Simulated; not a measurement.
# Al_i (8-fold void) in Al2O3 (R-3c): charge-transition levels and formation energies, part 2 of 2

Aim: at which Fermi levels does Al_i (8-fold void) in Al2O3 (R-3c) change its charge? The model is a cell of 80 host atoms with 1 Al put in.

Place-levels on PBEsol runs: charge-transition levels and formation energies with image-charge correction and potential alignment at the atomic sites.

So far. Step 3 (Placing the levels, PBEsol): The host's formation energy from the elements is -3.094 eV per atom; it sets how far the chemical potentials can move.

### 3. Placing the levels, PBEsol (continued)

Limit set by the element alone; other compounds of these elements are not counted. Chemical potentials from the elements' reference states: O 0.00 eV, Al -7.73 eV. Formation energy by charge state (O-rich; gap 6.03 eV):

| charge | at valence top (eV) | at conduction bottom (eV) | correction included (eV) |
| --- | --- | --- | --- |
| +3 | 2.05 | 20.14 | 2.56 |
| +2 | 7.90 | 19.96 | 1.38 |
| +1 | 13.95 | 19.98 | 0.38 |
| 0 | 19.44 | 19.44 | 0.00 |

(Fermi level (eV), lowest formation energy (eV)): (0.00, 2.05), (0.55, 3.69), (1.10, 5.33), (1.64, 6.98), (2.19, 8.62), (2.74, 10.26), (3.29, 11.92), (3.84, 13.56), (4.39, 15.21), (4.93, 16.85), (5.48, 18.49), (6.03, 19.44)

### 4. The same at the relaxations' own k-points

The relaxations' own energies give the levels at their sampling, for comparison.

levels.relax_mesh.yaml

```yaml
host:
  run: host.relax.run
states: [q0_M1.relax.run, qp1.relax.run, qp2_M1.relax.run, qp3.relax.run]
chemical_potentials:
  Al:
    energy: -524.553864
    dataset: <sha256 of the dataset>
```

Started as:

```sh
> dft place-levels levels.relax_mesh.yaml -- --threads 8 --pin off --max-ram 22609MiB
```

Log:

```text
(+3/+2) 5.217 eV above the valence edge, 0.811 eV under the conduction edge
(+2/+1) 5.523 eV above the valence edge, 0.505 eV under the conduction edge
(+1/0) 5.882 eV above the valence edge, 0.146 eV under the conduction edge
formation energy of charge +3: -5.676 eV with the Fermi level at the valence edge
formation energy of charge +2: -0.459 eV with the Fermi level at the valence edge
formation energy of charge +1: +5.064 eV with the Fermi level at the valence edge
formation energy of charge 0: +10.946 eV with the Fermi level at the valence edge
  edges by pbesol, gap 6.028 eV; the host is sampled to repeats of 9.55 Å
[... the lines on each state left out ...]
```

Wall time 0.12 s (8 threads of Arm Neoverse V2, shared host).

Levels between neighbouring charges, in eV above the valence top:

|  | gap (eV) | (+3/+2) | (+2/+1) | (+1/0) |
| --- | --- | --- | --- | --- |
| one point at (¼, ¼, ¼) | 6.03 | 5.22 | 5.52 | 5.88 |
| a 2×2×2 shifted mesh | 6.03 | 5.86 | 6.04 | 5.50 |

Going from one point at (¼, ¼, ¼) to a 2×2×2 shifted mesh moves the levels that carry no band-filling term by up to 0.64 eV and formation energies against the elements by up to 1.15 eV; band-filling terms, which differ between samplings, are in these energies.

### 5. A changed set-up

In this try the input is made faulty on purpose, to show what that does.

A choice is tested by changing it alone.

levels.try0.yaml is levels.point.yaml with these lines changed:

```diff
-static_epsilon: [9.72, 9.72, 11.81]
+static_epsilon: [3.3, 3.3, 3.26]
```

Started as:

```sh
> dft place-levels levels.try0.yaml -- --threads 8 --pin off --max-ram 22609MiB
```

Log:

```text
(+3/+2) 4.276 eV above the valence edge, 1.754 eV under the conduction edge
[...]
formation energy of charge +3: -2.843 eV with the Fermi level at the valence edge
formation energy of charge +2: +1.433 eV with the Fermi level at the valence edge
formation energy of charge +1: +6.680 eV with the Fermi level at the valence edge
formation energy of charge 0: +11.708 eV with the Fermi level at the valence edge
vertical +1 to 0: no energy, since no alignment is typed
vertical +2 to 0: no energy, since no alignment is typed
vertical +3 to 0: no energy, since no alignment is typed
  edges by pbesol, gap 6.030 eV; the host is sampled to repeats of 19.10 Å
[... the lines on each state left out ...]
```

Wall time 0.41 s (8 threads of Arm Neoverse V2, shared host).

The change: the electronic dielectric constant for relaxed ions.

Levels in eV above the valence top; the changed ones are not the defect's:

|  | gap (eV) | (+3/+2) | (+2/+1) | (+1/0) |
| --- | --- | --- | --- | --- |
| changed | 6.03 | 4.28 | 5.25 | 5.03 |
| as set up | 6.03 | 5.86 | 6.04 | 5.50 |

The largest shift is 1.58 eV, band-filling terms included.

### 6. Outcome

```
gap of the host                                                          : 6.03 eV (PBEsol)
level (plus 3/plus 2)                                                    : 5.86 eV above the valence top, not a change between lowest states
level (plus 2/plus 1)                                                    : 6.04 eV above the valence top, past the conduction bottom, not a change between lowest states (6.20 eV above the valence top without the band-filling term)
level (plus 1/0)                                                         : 5.50 eV above the valence top, not a change between lowest states (5.34 eV above the valence top without the band-filling term)
level (plus 3/0)                                                         : 5.80 eV above the valence top
lowest of the charges placed, just above the valence top (0.02 eV)       : +3
lowest of the charges placed, just below the conduction bottom (0.02 eV) : 0
lowest formation energy at mid-gap of the charges run, Al-rich           : 3.36 eV
lowest formation energy at mid-gap of the charges run, O-rich            : 11.09 eV
```

What this shows: Of the charges placed (0, +1, +2 and +3), the lowest changes at 5.80 eV (+3/0) above the valence top, in a gap of 6.03 eV. (+3/0) lies nearer to a band edge than the share of the finite-size correction in it (0.85 eV), and that correction holds for a localised charge alone. (+3/0) passes over charge +1 and +2, which lies 0.30 and 0.06 eV above the two there; a lower structure or spin state of it, if missed, would change that. Charges above +3 and below 0 were not placed, so these runs say nothing of levels that involve them. States placed: +3 at 0 μB; +2 at 1 μB; +1 at 0 μB; 0 at 1 μB. Other spin states or structures, where not listed, weren't placed. The program finds carriers beyond a band edge of the host and adds a band-filling term at charge +1 (-0.15 eV); steps to such a charge show no bound level, and a defect level inside a band would be read the same way. Corrections reach 2.6 eV, so the cell is small for these charges and their levels are rough. Going from one point at (¼, ¼, ¼) to a 2×2×2 shifted mesh moves the levels that carry no band-filling term by up to 0.64 eV and formation energies against the elements by up to 1.15 eV; band-filling terms, which differ between samplings, are in these energies. The program doubts the alignment of potentials for at least one state, a sign that the cell is small. Keep in mind: PBEsol makes the gap too small and tends to spread out bound carriers; where a gas molecule sets a chemical potential or the host's formation energy, its binding is uncorrected; force components of up to 0.19 eV/Å remain in a run at the final settings.

Comparison with the measured values:

| quantity | measured | PBEsol |
| --- | --- | --- |
| band gap (least gap of the host; the measured gap is an optical one, which needn't be the least gap) (eV) | 8.7 | 6.03 (-2.67 eV) |

Measured values from pmc:5906618 (2018).

Verdict: The band gap is off by -2.67 eV: a clear miss. Local and semilocal functionals usually give gaps below the measured ones. An optical gap can lie under the band gap by the exciton's binding. Zero-point and thermal motion shift the measured gap.

[Logs are printed without paths, hosts, clocks, repeated set-up lines and the standing remarks that a program may print on its own settings, such as how far it seeks lower states.]

[Hosts, paths, dates, database ids (printed as entryN), source tags and the programs' standing remarks are cut or masked in the printed files.]

[Where a table of states has a column of steps, it counts the stored structures, which are thinned; the runs took as many ionic steps or more.]

[A defect's name tells the site on which it was built; relaxed atoms can leave that site.]

[For some hosts the program warned that the k-mesh of the response run may be too coarse for force constants and the static dielectric constant; such warnings are not shown here.]
